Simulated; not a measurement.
# Direct or indirect: WSO sheet (P3m1)

```
W S O
1.0
     3.00542    0.00000    0.00000
     1.50271    2.60277    0.00000
     0.00000    0.00000   29.46999
W S O
1 1 1
Cartesian
  1.5027 0.8676 9.7160
  0.0000 0.0000 8.0809
  0.0000 0.0000 10.8817
```

Method: PBE, independent particles, without spin-orbit coupling, line width 0.2 eV (Gaussian). The band structure gives a fundamental gap of 1.55 eV. The spectrum of vertical transitions near the edge:

| E (eV) | absorbance (%), E ∥ xy |
| --- | --- |
| 1.08 | 0.00 |
| 1.20 | 0.00 |
| 1.32 | 0.00 |
| 1.44 | 0.00 |
| 1.56 | 0.00 |
| 1.68 | 0.00 |
| 1.80 | 0.00 |
| 1.92 | 0.02 |
| 2.04 | 0.23 |
| 2.16 | 1.24 |
| 2.28 | 3.78 |
| 2.40 | 7.22 |
| 2.52 | 9.94 |
| 2.64 | 11.35 |
| 2.76 | 12.03 |
| 2.88 | 12.56 |
| 3.00 | 13.08 |
| 3.12 | 13.82 |
| 3.24 | 14.55 |
| 3.36 | 14.21 |
| 3.48 | 12.48 |
| 3.60 | 10.44 |

Is the gap direct or indirect, and about where do vertical transitions set in?

Indirect, by the band path, whose least direct gap is 2.33 eV. The curves fit this: they stay near zero above 1.55 eV and rise only from about 2.3 eV, though a forbidden direct transition would look alike. Lines are broadened by 0.2 eV, which spreads the edge, and phonons, which would give weak absorption from the fundamental gap up, are left out.

Cells made by substitution are models, which may or may not match a known phase.

What the underlying runs cost (PBE, WSO, 3 atoms, k-mesh 9×9×1, cutoff 420 eV), all on 4 threads of Arm Neoverse V1, shared host:

| run | dense mesh | wall time |
| --- | --- | --- |
| cell relaxation | – | 12 s |
| SCF and bands | – | 5.9 s |
| SCF and optical response | 21×21×1 | 49 s |

[Logs are printed without paths, hosts, clocks, repeated set-up lines and the standing remarks that a program may print on its own settings, such as how far it seeks lower states.]
